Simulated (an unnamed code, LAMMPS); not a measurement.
## A frame of ionic liquid ethylammonium Br- from 410 K (144 atoms): where an added charge goes

Does an extra electron or hole in a frame of ionic liquid ethylammonium Br- from 410 K (144 atoms) stay spread out, or do the atoms trap it?

Calculated with the unnamed code; Kohn-Sham DFT, LDA, PAW (set soft_2), plane waves.

### 1. Set-up

The cell holds 144 atoms: 24 C, 12 N, 96 H and 12 Br. Cell: a = 11.655 Å, b = 11.655 Å, c = 11.655 Å, α = 90.0°, β = 90.0°, γ = 90.0°. 12 ethylammonium, 12 Br- placed at random, at 1.59 g/cm³; overlaps pushed apart, then 10 ps at 700 K with Joung-Cheatham ions (J. Phys. Chem. B 112, 9020 (2008)); MMFF94 bonds, angles, torsions, charges and radii (Halgren, J. Comput. Chem. 17, 490 (1996)) in harmonic and 12-6 forms; charges of ions scaled by 0.8. Snapshot after 30 ps at 410 K and fixed volume.

What the set-up can't give: The network of contacts between molecules at the start is that of the classical potential that made the cell, and needn't be the one that DFT or experiment would give. Only the Γ point is sampled, in a cell whose shortest periodic width is 12 Å. The liquid is relaxed first, so the results are those of a frozen frame at zero temperature.

### 2. Single point at the start

A single point comes first, to see the forces before anything moves.

File input.yaml:

```yaml
crystal:
  lattice:
    - [11.65456, 0.0, 0.0]
    - [0.0, 11.65456, 0.0]
    - [0.0, 0.0, 11.65456]
  atoms:
    - { symbol: C, position: [0.08929, 0.00548, 0.25596] }
    - { symbol: C, position: [0.00997, 0.10311, 0.28554] }
    - { symbol: "N", position: [0.07979, 0.21281, 0.27252] }
    - { symbol: H, position: [0.04193, 0.92887, 0.22928] }
    - { symbol: H, position: [0.13962, 0.99151, 0.33231] }
    - { symbol: H, position: [0.14317, 0.02831, 0.18357] }
    - { symbol: H, position: [0.98014, 0.09788, 0.37674] }
    - { symbol: H, position: [0.93542, 0.11047, 0.22543] }
    - { symbol: H, position: [0.02481, 0.27914, 0.30112] }
    - { symbol: H, position: [0.16296, 0.20668, 0.30409] }
    - { symbol: H, position: [0.10364, 0.22218, 0.18606] }
    - { symbol: C, position: [0.61305, 0.44625, 0.79726] }
    - { symbol: C, position: [0.58657, 0.57174, 0.80731] }
    - { symbol: "N", position: [0.46159, 0.58328, 0.82985] }
    - { symbol: H, position: [0.63057, 0.41368, 0.87953] }
    - { symbol: H, position: [0.68487, 0.44709, 0.72908] }
    - { symbol: H, position: [0.54399, 0.40086, 0.75725] }
    - { symbol: H, position: [0.60599, 0.61598, 0.73095] }
    - { symbol: H, position: [0.62655, 0.60842, 0.8841] }
    - { symbol: H, position: [0.44618, 0.66544, 0.84155] }
    - { symbol: H, position: [0.40779, 0.54774, 0.77199] }
    - { symbol: H, position: [0.45223, 0.54589, 0.9065] }
    - { symbol: C, position: [0.84668, 0.35697, 0.15932] }
    - { symbol: C, position: [0.84728, 0.43042, 0.05843] }
    - { symbol: "N", position: [0.95434, 0.4332, 0.00113] }
    - { symbol: H, position: [0.77307, 0.37881, 0.21633] }
    - { symbol: H, position: [0.93336, 0.35709, 0.20435] }
    - { symbol: H, position: [0.8301, 0.26116, 0.14362] }
    - { symbol: H, position: [0.83628, 0.51544, 0.08911] }
    - { symbol: H, position: [0.78166, 0.41331, 0.00059] }
    - { symbol: H, position: [0.97275, 0.35787, 0.95979] }
    - { symbol: H, position: [0.95984, 0.49804, 0.93764] }
    [... 106 atom lines left out ...]
    - { symbol: Br, position: [0.703, 0.98241, 0.29727] }
    - { symbol: Br, position: [0.35608, 0.72073, 0.61054] }
    - { symbol: Br, position: [0.86629, 0.29376, 0.47543] }
    - { symbol: Br, position: [0.51578, 0.84883, 0.95806] }
    - { symbol: Br, position: [0.23224, 0.44636, 0.8636] }
    - { symbol: Br, position: [0.79978, 0.18483, 0.80656] }
kpoints:
  mp_grid: { grid: [1, 1, 1] }
hamiltonian:
  xc: lda
scf:
  occupations: { method: fixed }
output:
  forces: true
```

Launch:

```
dft run input.yaml --threads 4 --pin off --max-ram 8192MiB --backend cpu --events-out ev --progress --plain --runs-dir out
```

Numbers of over 12 decimals in the logs are rounded to 6 here.

The program printed:

```text
Engine: dft, aarch64-unknown-linux-gnu
Pseudopotentials: kind: paw
Pseudopotential: C, paw, valence charge 4, recommended cutoff 420 eV (normal), C.paw
Pseudopotential: N, paw, valence charge 5, recommended cutoff 420 eV (normal), N.paw
Pseudopotential: H, paw, valence charge 1, recommended cutoff 420 eV (normal), H.paw
Pseudopotential: Br, paw, valence charge 7, recommended cutoff 420 eV (normal), Br.paw
[... 3 lines on functional and potentials left out ...]
Crystal: 144 atoms, lattice volume = 1583.025 Å³
Basis set: ecut = 420 eV, 31103 PW (Γ)
Bands: 312, of which v1, the nominal top of the filled ones, is band 168 counted from 1 (167 counted from 0)
Symmetry: 1 space group operations
Space group: P1 (ITA 1), of the structure as read, at distance tolerance 1.2e-4 Å
k-points: 1
[... 12 lines on functional and potentials left out ...]
Initial density: superposition of atomic densities (neutral atoms: chi_scale 0, normalization atom), corrected by the library's trained network
Initial wavefunctions: pseudopotential atomic-orbital guess
Functional: x = slater, c = lda
SCF iter   1: F=—  HF=-44177.817118 eV  |F-HF|=—  |Δ(HF+E_count)|=         —  Δρ=9.17e-3  dr2=9.69e-1  ethr=1.77e-3  ⟨swp⟩=5.0  Hψ=1021  notcnv=0  defer=138
preconditioner: auto → Resta (q_TF=auto, 2.107 Å⁻¹)  ε∞=2.3  [insulator: Δε(μ)=3.575 eV  Ē_g=14.397 eV  n_scr=250 (ndim 8)  ℏωp=16.5 eV  f_vac=0.118  ε∞_Penn≈2.3]
SCF iter   2: F=—  HF=-44177.539828 eV  |F-HF|=—  |Δ(HF+E_count)|=   2.77e-1  Δρ=3.98e-3  dr2=1.95e-1  ethr=2.88e-4  ⟨swp⟩=2.0  Hψ=388  notcnv=0  defer=142
SCF iter   3: F=—  HF=-44177.476441 eV  |F-HF|=—  |Δ(HF+E_count)|=   6.34e-2  Δρ=9.28e-4  dr2=1.29e-2  ethr=5.82e-5  ⟨swp⟩=3.0  Hψ=423  notcnv=0  defer=46
automatic band count: iteration 3 solves 216 bands in place of 312: the levels show a gap, and the empty bands left out lie too high to hold charge; the band table lists the bands solved (type scf.n_extra_bands for more)
SCF iter   4: F=—  HF=-44177.474352 eV  |F-HF|=—  |Δ(HF+E_count)|=   2.09e-3  Δρ=2.37e-4  dr2=9.72e-4  ethr=3.85e-6  ⟨swp⟩=2.0  Hψ=345  notcnv=0  defer=46
SCF iter   5: F=—  HF=-44177.474512 eV  |F-HF|=—  |Δ(HF+E_count)|=   1.60e-4  Δρ=9.34e-5  dr2=1.49e-4  ethr=2.89e-7  ⟨swp⟩=2.0  Hψ=342  notcnv=0  defer=46
SCF iter   6: F=—  HF=-44177.474543 eV  |F-HF|=—  |Δ(HF+E_count)|=   3.09e-5  Δρ=2.98e-5  dr2=1.45e-5  ethr=4.43e-8  ⟨swp⟩=2.0  Hψ=342  notcnv=0  defer=46
SCF iter   7: F=—  HF=-44177.474700 eV  |F-HF|=—  |Δ(HF+E_count)|=   1.57e-4  Δρ=8.30e-6  dr2=1.19e-6  ethr=4.31e-9  ⟨swp⟩=2.0  Hψ=361  notcnv=0  defer=44
SCF iter   8: F=—  HF=-44177.474700 eV  |F-HF|=—  |Δ(HF+E_count)|=   4.48e-7  Δρ=2.37e-6  dr2=1.06e-7  ethr=3.54e-10  ⟨swp⟩=2.0  Hψ=340  notcnv=0  defer=44
SCF iter   9: F=-44177.474700 eV  HF=-44177.474700 eV  |F-HF|=5.97e-9  |Δ(HF+E_count)|=   6.74e-8  Δρ=1.05e-6  dr2=1.79e-8  ethr=2.98e-11  ⟨swp⟩=4.0  Hψ=674  notcnv=0
SCF 1 converged in 9 iterations: F = -44177.474700 eV  dr2 = 1.79e-8
  greatest PAW one-centre occupation: 0.911 electrons in one spin orbital (limit 2), on the Br atom at site 133 (counted from 0), in its partial waves of l = 0
SCF converged after 9 iterations
Free energy (F): -44177.474700 eV
Harris-Foulkes:  -44177.474700 eV  (|F-HF|=5.97e-9)
Internal energy: -44177.474700 eV  (E = F + TS)
E sigma→0 (E₀):  -44177.474700 eV
Fermi energy:    -0.179230 eV
--- Per-component energies (eV) ---
  E_band       = -2492.110944
  E_kinetic    = 6708.968531
  E_local      = -17684.057908  (includes V_loc(G=0)·N_el)
  E_nonlocal   = 2270.051543
  E_hartree    = 5766.537955
  E_xc         = -5814.161113
  E_vxc        = -4666.632195  (∫ρ·V_xc dr)
  E_paw        = -29617.146995  (= ΣΔE_a)
  E_vpaw       = -653.392780  (= ΣTr[D̂ρ^β])
  E_aug_tail   = -0.121416  (compensation charges beyond the density's cutoff)
  E_ewald      = -5812.491941
  E_core_change = 4.946644  (= ΣΔE_core)
  E_smearing   = -0.000000  (= −TS)
  E_closure    = -0.000000  (closes the sum)
  Σ components = -44177.474700   (vs F -44177.474700, Δ=0.00e0)
--- Forces (eV/Å), atoms counted from 1 ---
  atom   1  C     -1.00377755     0.49895659     0.12340238
  atom   2  C      0.64334066     0.45550160    -0.42214173
  atom   3  N     -1.31597883    -0.83658531    -0.34055109
  atom   4  H     -0.11772927    -0.25334869     0.18822898
  atom   5  H      0.61869663    -0.45342716     0.40151933
  atom   6  H      0.38938173     0.12954429    -0.44344392
  atom   7  H     -0.02112453     0.26021565    -0.64634682
  atom   8  H      0.36159556     0.07075795     0.49786870
  atom   9  H      1.05903148    -0.06094606     0.16270141
  atom  10  H      0.20742079     0.20924147     1.42043100
  atom  11  H     -0.94212050     0.08060993    -0.63914976
  atom  12  C      1.42411522     1.83877234    -2.67594958
  atom  13  C     -1.25651718    -1.20902022     1.05607317
  atom  14  N      2.31180934    -0.68964495    -0.04833795
[...]
atom 143  Br    -0.06948655    -0.05285880     0.06101077
  atom 144  Br    -0.09023549    -0.09919877    -0.02653974
  max |Σ_I F_I| component: 1.16e-4 eV/Å
```

Wall time 6.2 s (4 threads of Arm Neoverse V2, shared host); peak memory 1.6 GiB; 24 s of CPU time.

The r.m.s. force at the start is 1.1 eV/Å.

### 3. Relaxation

The atoms are relaxed in the fixed cell, aiming at the force tolerance of the input.

File input.yaml:

```yaml
crystal:
  lattice:
    - [11.65456, 0.0, 0.0]
    - [0.0, 11.65456, 0.0]
    - [0.0, 0.0, 11.65456]
  atoms:
    [... the 144 atom lines of step 2 ...]
kpoints:
  mp_grid: { grid: [1, 1, 1] }
hamiltonian:
  xc: lda
scf:
  occupations: { method: fixed }
output:
  forces: true
relax:
  f_tol: 0.06
  max_steps: 150
```

The program printed:

```text
[...]
Crystal: 144 atoms, lattice volume = 1583.025 Å³
Basis set: ecut = 420 eV, 31103 PW (Γ)
Bands: 312, of which v1, the nominal top of the filled ones, is band 168 counted from 1 (167 counted from 0)
Symmetry: 1 space group operations
[...]
k-points: 1
[...]
SCF iter   1: F=—  HF=-44177.817118 eV  |F-HF|=—  |Δ(HF+E_count)|=         —  Δρ=9.17e-3  dr2=9.69e-1  ethr=1.77e-3  ⟨swp⟩=5.0  Hψ=1021  notcnv=0  defer=138
[...]
SCF iter   6: F=-44177.474695 eV  HF=-44177.474698 eV  |F-HF|=3.28e-6  |Δ(HF+E_count)|=   6.23e-6  Δρ=2.96e-5  dr2=1.45e-5  ethr=2.68e-8  ⟨swp⟩=3.0  Hψ=738  notcnv=0
SCF 1 converged in 6 iterations: F = -44177.474695 eV  dr2 = 1.45e-5
[...]
relax step   1: F+E_penalty+E_count = -44177.47469489 eV  Δ(F+E_penalty+E_count) = +0.000e0 eV  max|allowed force component| = 4.453e0 eV/Å  Δτ_max = 0.0000 Å  (6 SCF iters, dr2 threshold 9.00e-5 eV, accepted)
[... from here on, the SCF cycles and remarks between the steps are left out ...]
relax step   2: F+E_penalty+E_count = -44183.82414082 eV  Δ(F+E_penalty+E_count) = -6.349e0 eV  max|allowed force component| = 1.828e0 eV/Å  Δτ_max = 0.1934 Å  (6 SCF iters, dr2 threshold 1.00e-4 eV, accepted)
relax step   3: F+E_penalty+E_count = -44185.27124303 eV  Δ(F+E_penalty+E_count) = -1.447e0 eV  max|allowed force component| = 7.964e-1 eV/Å  Δτ_max = 0.1928 Å  (6 SCF iters, dr2 threshold 1.00e-4 eV, accepted)
relax step   4: F+E_penalty+E_count = -44185.71658073 eV  Δ(F+E_penalty+E_count) = -4.453e-1 eV  max|allowed force component| = 3.095e-1 eV/Å  Δτ_max = 0.1906 Å  (6 SCF iters, dr2 threshold 1.00e-4 eV, accepted)
relax step   5: F+E_penalty+E_count = -44186.08463946 eV  Δ(F+E_penalty+E_count) = -3.681e-1 eV  max|allowed force component| = 3.446e-1 eV/Å  Δτ_max = 0.1901 Å  (7 SCF iters, dr2 threshold 1.45e-5 eV, accepted)
relax step   6: F+E_penalty+E_count = -44186.35791960 eV  Δ(F+E_penalty+E_count) = -2.733e-1 eV  max|allowed force component| = 3.992e-1 eV/Å  Δτ_max = 0.1924 Å  (7 SCF iters, dr2 threshold 1.79e-5 eV, accepted)
relax step   7: F+E_penalty+E_count = -44186.62170114 eV  Δ(F+E_penalty+E_count) = -2.638e-1 eV  max|allowed force component| = 3.251e-1 eV/Å  Δτ_max = 0.1939 Å  (6 SCF iters, dr2 threshold 1.00e-4 eV, accepted)
relax step   8: F+E_penalty+E_count = -44186.83072728 eV  Δ(F+E_penalty+E_count) = -2.090e-1 eV  max|allowed force component| = 3.844e-1 eV/Å  Δτ_max = 0.1926 Å  (6 SCF iters, dr2 threshold 7.01e-5 eV, accepted)
relax step   9: F+E_penalty+E_count = -44187.01008150 eV  Δ(F+E_penalty+E_count) = -1.794e-1 eV  max|allowed force component| = 2.527e-1 eV/Å  Δτ_max = 0.1949 Å  (6 SCF iters, dr2 threshold 9.80e-5 eV, accepted)
relax step  10: F+E_penalty+E_count = -44187.15566786 eV  Δ(F+E_penalty+E_count) = -1.456e-1 eV  max|allowed force component| = 2.505e-1 eV/Å  Δτ_max = 0.1980 Å  (6 SCF iters, dr2 threshold 2.76e-5 eV, accepted)
relax step  11: F+E_penalty+E_count = -44187.28059027 eV  Δ(F+E_penalty+E_count) = -1.249e-1 eV  max|allowed force component| = 2.827e-1 eV/Å  Δτ_max = 0.1969 Å  (6 SCF iters, dr2 threshold 2.71e-5 eV, accepted)
relax step  12: F+E_penalty+E_count = -44187.39622089 eV  Δ(F+E_penalty+E_count) = -1.156e-1 eV  max|allowed force component| = 2.575e-1 eV/Å  Δτ_max = 0.1959 Å  (5 SCF iters, dr2 threshold 7.85e-5 eV, accepted)
relax step  13: F+E_penalty+E_count = -44187.49684296 eV  Δ(F+E_penalty+E_count) = -1.006e-1 eV  max|allowed force component| = 2.387e-1 eV/Å  Δτ_max = 0.1960 Å  (6 SCF iters, dr2 threshold 5.50e-5 eV, accepted)
relax step  14: F+E_penalty+E_count = -44187.57377060 eV  Δ(F+E_penalty+E_count) = -7.693e-2 eV  max|allowed force component| = 1.517e-1 eV/Å  Δτ_max = 0.1919 Å  (6 SCF iters, dr2 threshold 4.73e-5 eV, accepted)
relax step  15: F+E_penalty+E_count = -44187.64577233 eV  Δ(F+E_penalty+E_count) = -7.200e-2 eV  max|allowed force component| = 2.519e-1 eV/Å  Δτ_max = 0.1938 Å  (6 SCF iters, dr2 threshold 9.29e-6 eV, accepted)
relax step  16: F+E_penalty+E_count = -44187.71569155 eV  Δ(F+E_penalty+E_count) = -6.992e-2 eV  max|allowed force component| = 2.420e-1 eV/Å  Δτ_max = 0.1975 Å  (6 SCF iters, dr2 threshold 2.56e-5 eV, accepted)
relax step  17: F+E_penalty+E_count = -44187.77101331 eV  Δ(F+E_penalty+E_count) = -5.532e-2 eV  max|allowed force component| = 2.416e-1 eV/Å  Δτ_max = 0.1967 Å  (6 SCF iters, dr2 threshold 5.40e-5 eV, accepted)
relax step  18: F+E_penalty+E_count = -44187.81488190 eV  Δ(F+E_penalty+E_count) = -4.387e-2 eV  max|allowed force component| = 2.471e-1 eV/Å  Δτ_max = 0.1955 Å  (6 SCF iters, dr2 threshold 5.39e-5 eV, accepted)
relax step  19: F+E_penalty+E_count = -44187.85590043 eV  Δ(F+E_penalty+E_count) = -4.102e-2 eV  max|allowed force component| = 3.119e-1 eV/Å  Δτ_max = 0.1953 Å  (6 SCF iters, dr2 threshold 6.09e-5 eV, accepted)
relax step  20: F+E_penalty+E_count = -44187.89780079 eV  Δ(F+E_penalty+E_count) = -4.190e-2 eV  max|allowed force component| = 3.258e-1 eV/Å  Δτ_max = 0.1951 Å  (5 SCF iters, dr2 threshold 9.73e-5 eV, accepted)
relax step  21: F+E_penalty+E_count = -44187.94167913 eV  Δ(F+E_penalty+E_count) = -4.388e-2 eV  max|allowed force component| = 2.169e-1 eV/Å  Δτ_max = 0.1950 Å  (5 SCF iters, dr2 threshold 1.00e-4 eV, accepted)
relax step  22: F+E_penalty+E_count = -44187.97791627 eV  Δ(F+E_penalty+E_count) = -3.624e-2 eV  max|allowed force component| = 1.619e-1 eV/Å  Δτ_max = 0.1914 Å  (6 SCF iters, dr2 threshold 2.09e-5 eV, accepted)
relax step  23: F+E_penalty+E_count = -44188.00627906 eV  Δ(F+E_penalty+E_count) = -2.836e-2 eV  max|allowed force component| = 1.383e-1 eV/Å  Δτ_max = 0.1941 Å  (6 SCF iters, dr2 threshold 1.16e-5 eV, accepted)
relax step  24: F+E_penalty+E_count = -44188.02841980 eV  Δ(F+E_penalty+E_count) = -2.214e-2 eV  max|allowed force component| = 1.671e-1 eV/Å  Δτ_max = 0.1945 Å  (6 SCF iters, dr2 threshold 1.07e-5 eV, accepted)
relax step  25: F+E_penalty+E_count = -44188.04885816 eV  Δ(F+E_penalty+E_count) = -2.044e-2 eV  max|allowed force component| = 1.759e-1 eV/Å  Δτ_max = 0.1924 Å  (6 SCF iters, dr2 threshold 2.04e-5 eV, accepted)
relax step  26: F+E_penalty+E_count = -44188.06928144 eV  Δ(F+E_penalty+E_count) = -2.042e-2 eV  max|allowed force component| = 1.927e-1 eV/Å  Δτ_max = 0.1950 Å  (6 SCF iters, dr2 threshold 3.09e-5 eV, accepted)
relax step  27: F+E_penalty+E_count = -44188.09167933 eV  Δ(F+E_penalty+E_count) = -2.240e-2 eV  max|allowed force component| = 1.815e-1 eV/Å  Δτ_max = 0.1949 Å  (6 SCF iters, dr2 threshold 3.71e-5 eV, accepted)
relax step  28: F+E_penalty+E_count = -44188.11387383 eV  Δ(F+E_penalty+E_count) = -2.219e-2 eV  max|allowed force component| = 2.022e-1 eV/Å  Δτ_max = 0.1939 Å  (6 SCF iters, dr2 threshold 2.92e-5 eV, accepted)
relax step  29: F+E_penalty+E_count = -44188.12794514 eV  Δ(F+E_penalty+E_count) = -1.407e-2 eV  max|allowed force component| = 2.016e-1 eV/Å  Δτ_max = 0.1650 Å  (6 SCF iters, dr2 threshold 3.63e-5 eV, accepted)
relax step  30: F+E_penalty+E_count = -44188.13618345 eV  Δ(F+E_penalty+E_count) = -8.238e-3 eV  max|allowed force component| = 1.861e-1 eV/Å  Δτ_max = 0.1312 Å  (5 SCF iters, dr2 threshold 4.04e-5 eV, accepted)
relax step  31: F+E_penalty+E_count = -44188.14129411 eV  Δ(F+E_penalty+E_count) = -5.111e-3 eV  max|allowed force component| = 1.224e-1 eV/Å  Δτ_max = 0.1394 Å  (5 SCF iters, dr2 threshold 2.95e-5 eV, accepted)
relax step  32: F+E_penalty+E_count = -44188.15162053 eV  Δ(F+E_penalty+E_count) = -1.033e-2 eV  max|allowed force component| = 5.369e-2 eV/Å  Δτ_max = 0.0602 Å  (5 SCF iters, dr2 threshold 6.47e-6 eV, accepted)
relax step  33: F+E_penalty+E_count = -44188.15162203 eV  Δ(F+E_penalty+E_count) = -1.502e-6 eV  max|allowed force component| = 5.381e-2 eV/Å  Δτ_max = 0.0000 Å  (4 SCF iters, accepted)
SCF converged after 4 iterations
Free energy (F): -44188.151622 eV
[...]
Internal energy: -44188.151622 eV  (E = F + TS)
E sigma→0 (E₀):  -44188.151622 eV
Fermi energy:    -0.791151 eV
[...]
Σ components = -44188.151622   (vs F -44188.151622, Δ=0.00e0)
--- Forces (eV/Å), atoms counted from 1 ---
  atom   1  C      0.00558501    -0.00490299    -0.00256976
  atom   2  C     -0.00002712    -0.00404669     0.01169094
  atom   3  N     -0.01359203     0.01252630    -0.02320561
  atom   4  H      0.00130531     0.00537456    -0.00432471
[...]
atom 144  Br     0.00327616     0.00169794    -0.00448886
  max |Σ_I F_I| component: 1.68e-4 eV/Å
--- Relaxed structure (33 steps of the walk, 33 accepted, 0 SCFs on fresh bases) ---
  F+E_penalty+E_count = -44188.15162203 eV   max|allowed force component| = 5.381e-2 eV/Å
  atoms:
    - { symbol: C, position: [0.086667, -0.00792017, 0.243060] }
    - { symbol: C, position: [0.011707, 0.070318, 0.312033] }
    - { symbol: N, position: [0.056262, 0.188602, 0.309144] }
    - { symbol: H, position: [0.054524, 0.903110, 0.244041] }
[...]
- { symbol: Br, position: [0.742323, 0.170689, 0.815548] }
```

Wall time 2.6 min (4 threads); peak memory 1.6 GiB.

The relaxation converged after 33 steps, 10.7 eV below its start, with a largest force component of 0.054 eV/Å.

[end of part 1 of 4]

[Logs are printed without paths, hosts, clocks, repeated set-up lines and the standing remarks that a program may print on its own settings, such as how far it seeks lower states.]

[Hosts, paths, dates, database ids (printed as entryN), source tags and the programs' standing remarks are cut or masked in the printed files.]

[The MMFF94 radii named for the starting cell were scaled by 0.96; in molecules described by MMFF94, hydrogen bound to N, O or S took a small fixed 12-6 site in their place.]
